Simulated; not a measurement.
# Ga2TeS (model structure): what the settings do to the optical spectrum, part 2 of 2

Settings are changed, step by step, from a base run on Ga2TeS (model structure). The structure is a model built here, which may or may not match a known phase.

DFT, PBE, plane-wave PAW, default files, scalar-relativistic, independent-particle optical response without local fields.

So far. Step 4 (Sum at the mesh points, 14×14×1): The static polarisability goes from 5.65 to 5.70 Å and the least direct gap stays at 0.915 eV, in 47 % of the base run's time. Step 5 (Functional LDA): The static polarisability goes from 5.65 to 6.05 Å, the least direct gap goes from 0.915 to 0.769 eV, the onset goes from 2.39 to 1.64 eV and the strongest peak goes from 3.43 to 3.32 eV, at about the same cost.

## Step 6: One more variant

In this try the input is made faulty on purpose, to show what that does.

This step: DFT, PBE, plane-wave PAW, default files, scalar-relativistic, independent-particle optical response without local fields.

Input file input.yaml:

```yaml
crystal:
  lattice:
    - [3.8977709551, -2.9e-09, 0.0]
    - [-1.948885475, 3.3755686667, 0.0]
    - [0.0, 0.0, 33.5519239755]
  atoms:
    - { symbol: Te, position: [0.0, 0.0, 0.2354137336] }
    - { symbol: Ga, position: [0.6666666667, 0.3333333333, 0.3499386718] }
    - { symbol: Ga, position: [0.6666666667, 0.3333333333, 0.2763398136] }
    - { symbol: S, position: [0.0, 0.0, 0.3784334656] }
  periodic: [true, true, false]
kpoints:
  mp_grid: { grid: [8, 8, 1] }
scf:
  occupations: { method: fixed }
  max_iter: 60
hamiltonian:
  xc: pbe
  pseudopotentials: { kind: paw }
output:
  optics:
    e_range: [0, 12]
    de: 1.0
    sigma: 0.05
    nscf_kmesh: { grid: [15, 15, 1] }
    bands: { spectra_wanted_up_to: 12 }
```

Started as:

```console
dft run input.yaml --threads 4 --pin off --max-ram 8192MiB --backend cpu --events-out ev --progress --plain --runs-dir out
```

Numbers of over 12 decimals in the logs are rounded to 6 here.

What it wrote:

```text
[...]
Crystal: 4 atoms, lattice volume = 441.449 Å³
Basis set: ecut = 420 eV, 8729 PW (Γ)
Bands: 29, of which v1, the nominal top of the filled ones, is band 24 counted from 1 (23 counted from 0)
Symmetry: 6 space group operations
[...]
k-points: 10 of 64 (time reversal used)
[...]
SCF iter   1: F=—  HF=-15449.817770 eV  |F-HF|=—  |Δ(HF+E_count)|=         —  Δρ=8.64e-4  dr2=1.58e-2  ethr=1.77e-3  ⟨swp⟩=7.5  Hψ=1359  notcnv=0  defer=29
[...]
SCF iter  14: F=-15449.815830 eV  HF=-15449.815830 eV  |F-HF|=3.64e-12  |Δ(HF+E_count)|=  2.18e-11  Δρ=1.49e-8  dr2=3.21e-12  ethr=1.00e-12  ⟨swp⟩=17.9  Hψ=1501  notcnv=0
SCF 1 converged in 14 iterations: F = -15449.815830 eV  dr2 = 3.21e-12
[...]
NSCF: frozen V_eff on 27 k-points
[...]
output.optics: what the bands over the 78 summed would add to eps1, eps2 and the energy-loss function is held between a lower and an upper bound (7 Lanczos steps). eps1, eps2 and their loss function (loss_summed_bands) are given on every row as the summed bands alone make them. Along an axis, on a row where the two bounds hold the loss function to about 1 % of the greater of itself and 0.5 % of |1/eps|, its cell (loss_completed) is given, with the completed eps1 and eps2 that it is formed of (a cell that is left empty reads nan in the table and null in the record). The two bounds hold it so along every axis on all 13 rows up to 12.000 eV. [rest of the remark cut]
SCF converged after 14 iterations
Free energy (F): -15449.815830 eV
[...]
Internal energy: -15449.815830 eV  (E = F + TS)
E sigma→0 (E₀):  -15449.815830 eV
Fermi energy:    -5.209234 eV
[...]
--- Band table (eV; the first three rows and the last of 10) ---
  k-point 0: bands = [... 20 lower, -7.2493, -5.9115, -5.2092, -5.2092, -4.2942, -2.3321, -1.4233, -1.4233, ... 1 higher]
  k-point 1: bands = [... 20 lower, -7.4192, -6.4724, -5.7480, -5.5233, -3.6566, -2.1752, -1.3602 (-1.3602°), -1.1332, ... 1 higher]
  k-point 2: bands = [... 20 lower, -7.7793, -7.6311, -6.1133, -5.9070, -3.3581, -2.8542, -1.1286 (-1.1286°), -0.7248, ... 1 higher]
  k-point 9: bands = [... 20 lower, -8.6838, -7.8519, -7.1427, -6.9283, -3.1536, -2.7436, -1.1289, -0.5562, ... 1 higher]
  ° read free of the cell's end (the report's vacuum.weakly_bound_levels)
```

Elapsed: 29 s, on 4 threads of AMD EPYC 9R45, shared host; peak memory 1.5 GiB; 1.8 min of CPU time.

The run finished. A setting was moved off its sound value on purpose, so it serves as a test and not as the result.

The fault put into the input: rows far coarser than the lines (output.optics.de = 1.0 and output.optics.sigma = 0.05).

The cure is to go back to the base run's input.

## Step 7: Uniaxial strain, x +4.0 %

How does the response follow a deformation of the cell?

Changes to input.yaml since step 6:

```diff
@@ -2,4 +2,4 @@
   lattice:
-    - [3.8977709551, -2.9e-09, 0.0]
-    - [-1.948885475, 3.3755686667, 0.0]
+    - [4.0536817933, -2.9e-09, 0.0]
+    - [-2.026840894, 3.3755686667, 0.0]
     - [0.0, 0.0, 33.5519239755]
@@ -15,3 +15,2 @@
   occupations: { method: fixed }
-  max_iter: 60
 hamiltonian:
@@ -22,5 +21,5 @@
     e_range: [0, 12]
-    de: 1.0
-    sigma: 0.05
-    nscf_kmesh: { grid: [15, 15, 1] }
+    de: 0.05
+    sigma: 0.1
+    nscf_kmesh: { grid: [14, 14, 1] }
     bands: { spectra_wanted_up_to: 12 }
```

What it wrote:

```text
[...]
Crystal: 4 atoms, lattice volume = 459.107 Å³
Basis set: ecut = 420 eV, 9049 PW (Γ)
Bands: 29, of which v1, the nominal top of the filled ones, is band 24 counted from 1 (23 counted from 0)
[...]
k-points: 21 of 64 (time reversal used)
[...]
SCF 1 converged in 15 iterations: F = -15449.765545 eV  dr2 = 6.78e-13
[...]
SCF converged after 15 iterations
Free energy (F): -15449.765545 eV
[...]
Fermi energy:    -5.333923 eV
[...]
(head of the table of spectra)
# eps_inf(xx yy zz) = 3.199256 3.140879 2.785152
# eps_inf_bands = all
# eps_inf_summed_bands(xx yy zz) = 3.179558 3.121200 2.765290
# eps_inf_completed(xx yy zz) = 3.199256 3.140879 2.785152
# k_sum = mesh_cells
# eps2_relative_error = 0.0014
# eps_inf_relative_error = 0.0039
# f_sum_n_eff(xx yy zz) = 19.684646 19.693538 19.634248 of n_electrons = 48.000000
# f_sum_n_eff_momentum_only(xx yy zz) = 18.558427 18.557015 18.444665
# n_bands = 80
# n_bands_set_by = photon_energy
# valid_up_to_ev = 18.139102
# evaluated_top_ev = 55.600000
# all_electron_strengths = true
# band_completion = completed
# lanczos_steps = 7
# wanted_up_to_ev = 12.000000
# change_inside_cells = 0.0001 (estimated)
```

Run time: 57 s. Hardware: 4 threads; peak memory 2.5 GiB; 3.6 min of CPU time.

This step gave:

```
static polarisability along x                         : 5.872 Å
onset (0.5 % absorbance, or the direct gap if higher) : 1.041 eV
strongest absorbance peak                             : 3.396 eV
peak absorbance                                       : 26.76 %
least direct gap on the mesh                          : 0.8391 eV
bands summed                                          : 80
spectra valid up to                                   : 18.14 eV
program's estimate of the k-sum error in Im epsilon   : 0.14 %
electrons in the f-sum                                : 19.68
```

The atoms keep their fractional positions in the strained cell; they aren't relaxed.

The static polarisability goes from 5.65 to 5.87 Å, the least direct gap goes from 0.915 to 0.839 eV, the onset goes from 2.39 to 1.04 eV and the strongest peak goes from 3.43 to 3.40 eV, at 2.0 times the base run's time.

## Step 8: Coarser mesh, 9×9×1

The spectrum is a sum over the zone, so the mesh is the first thing to converge.

Changes to input.yaml since step 7:

```diff
@@ -2,4 +2,4 @@
   lattice:
-    - [4.0536817933, -2.9e-09, 0.0]
-    - [-2.026840894, 3.3755686667, 0.0]
+    - [3.8977709551, -2.9e-09, 0.0]
+    - [-1.948885475, 3.3755686667, 0.0]
     - [0.0, 0.0, 33.5519239755]
@@ -23,3 +23,3 @@
     sigma: 0.1
-    nscf_kmesh: { grid: [14, 14, 1] }
+    nscf_kmesh: { grid: [9, 9, 1] }
     bands: { spectra_wanted_up_to: 12 }
```

What it wrote:

```text
[...]
Crystal: 4 atoms, lattice volume = 441.449 Å³
Basis set: ecut = 420 eV, 8729 PW (Γ)
Bands: 29, of which v1, the nominal top of the filled ones, is band 24 counted from 1 (23 counted from 0)
[...]
k-points: 10 of 64 (time reversal used)
[...]
SCF 1 converged in 14 iterations: F = -15449.815830 eV  dr2 = 3.21e-12
[...]
SCF converged after 14 iterations
Free energy (F): -15449.815830 eV
[...]
Fermi energy:    -5.209234 eV
[...]
(head of the table of spectra)
# eps_inf(xx yy zz) = 3.116035 3.116035 2.738721
# eps_inf_bands = all
# eps_inf_summed_bands(xx yy zz) = 3.095718 3.095718 2.718289
# eps_inf_completed(xx yy zz) = 3.116035 3.116035 2.738721
# k_sum = mesh_cells
# eps2_relative_error = 0.0010
# eps_inf_relative_error = 0.0039
# f_sum_n_eff(xx yy zz) = 19.777208 19.777208 19.726441 of n_electrons = 48.000000
# f_sum_n_eff_momentum_only(xx yy zz) = 18.562700 18.562700 18.446256
# n_bands = 79
# n_bands_set_by = photon_energy
# valid_up_to_ev = 18.294377
# evaluated_top_ev = 56.000000
# all_electron_strengths = true
# band_completion = completed
# lanczos_steps = 7
# wanted_up_to_ev = 12.000000
# change_inside_cells = 0.0002 (estimated)
```

Elapsed: 16 s, on 4 threads; peak memory 1.4 GiB.

Read-outs, printed or worked out from the files:

```
static polarisability along x                         : 5.650 Å
onset (0.5 % absorbance, or the direct gap if higher) : 2.385 eV
strongest absorbance peak                             : 3.427 eV
peak absorbance                                       : 27.39 %
least direct gap on the mesh                          : 0.9150 eV
bands summed                                          : 79
spectra valid up to                                   : 18.29 eV
program's estimate of the k-sum error in Im epsilon   : 0.1 %
electrons in the f-sum                                : 19.78
```

The absorbance of the free sheet has structure finer than the step of the table below, so its rows give means over 0.5 eV, whole bins alone (the curve runs from 0 to 12 eV). Peaks (eV: height): base run 3.45: 27.3, 4.40: 25.1, 5.65: 21.0; coarser mesh, 9×9×1 3.45: 27.2, 4.40: 25.1, 5.65: 21.0.

The runs together. Absorbance of the free sheet against photon energy; means over each step:

```
photon energy (eV)  base run (%)  coarser mesh, 9×9×1 (%)
               0.5        2.9e-4                   2.8e-4
               1.0         0.267                    0.266
               1.5         0.248                    0.249
               2.0         0.460                    0.459
               2.5          1.51                     1.51
               3.0          8.76                     8.75
               3.5          23.1                     23.1
               4.0          18.5                     18.5
               4.5          22.5                     22.5
               5.0          18.9                     18.9
               5.5          18.4                     18.4
               6.0          15.7                     15.7
               6.5          13.6                     13.6
               7.0          12.3                     12.3
               7.5          9.98                     9.98
               8.0          8.59                     8.59
               8.5          7.10                     7.10
               9.0          7.71                     7.71
               9.5          6.47                     6.47
              10.0          4.93                     4.93
              10.5          4.49                     4.49
              11.0          4.20                     4.20
              11.5          3.36                     3.36
```

The static polarisability stays at 5.65 Å, the least direct gap stays at 0.915 eV, the onset stays at 2.39 eV and the strongest peak stays at 3.43 eV, in 57 % of the base run's time.

## Step 9: The ladder

Missteps, static runs and runs along another axis are left out of this table.

Times are for 4 threads of AMD EPYC 9R45, shared host. The runs compared:

```
no.                                                run  static polarisability along x (Å)  least direct gap on the mesh (eV)  time  memory (GiB)
  1                                           spectrum                              5.650                             0.9150  29 s           1.6
  2  sum at the mesh points, 14×14×1 (k not converged)                              5.696                             0.9150  14 s           1.3
  3                                     functional LDA                              6.055                             0.7689  28 s           1.5
  4                          uniaxial strain, x +4.0 %                              5.872                             0.8391  57 s           2.5
  5                                coarser mesh, 9×9×1                              5.650                             0.9150  16 s           1.4
```

## Step 10: Summary of results

| Property | Result |
| --- | --- |
| static polarisability along x | 5.65 Å |
| onset (0.5 % absorbance, or the direct gap if higher) | 2.39 eV |
| strongest absorbance peak | 3.43 eV |
| peak absorbance | 27.4 % |

The static polarisability, missteps apart, moves most in “functional LDA” (+7 %) and “uniaxial strain, x +4.0 %” (+4 %). It changes by under 1 % in “sum at the mesh points, 14×14×1” and “coarser mesh, 9×9×1”. The absorbance passes 0.5 % only at 2.39 eV, 1.47 eV above the least direct gap: the lowest transitions are weak or forbidden for this polarisation, or few states take part. Across the runs of step 9 the static polarisability along x runs from 5.65 Å (spectrum) to 6.05 Å (functional LDA), while the wall time spans a factor of 4.2. Excitons and phonon-assisted transitions are missing, and so are local fields; PBE gaps are as a rule too small, which pulls the onset down and the polarisability up. In the base run ε includes the program's bounded estimate of what the bands above those summed add. Spin-orbit coupling is left out although heavy atoms are present. In the base run the cell is 33.6 Å high, and the in-plane polarisability is (ε − 1) times that height over 4π; a run in another cell uses its own height.

[Logs are printed without paths, hosts, clocks, repeated set-up lines and the standing remarks that a program may print on its own settings, such as how far it seeks lower states.]

[Hosts, paths, dates, database ids (printed as entryN), source tags and the programs' standing remarks are cut or masked in the printed files.]
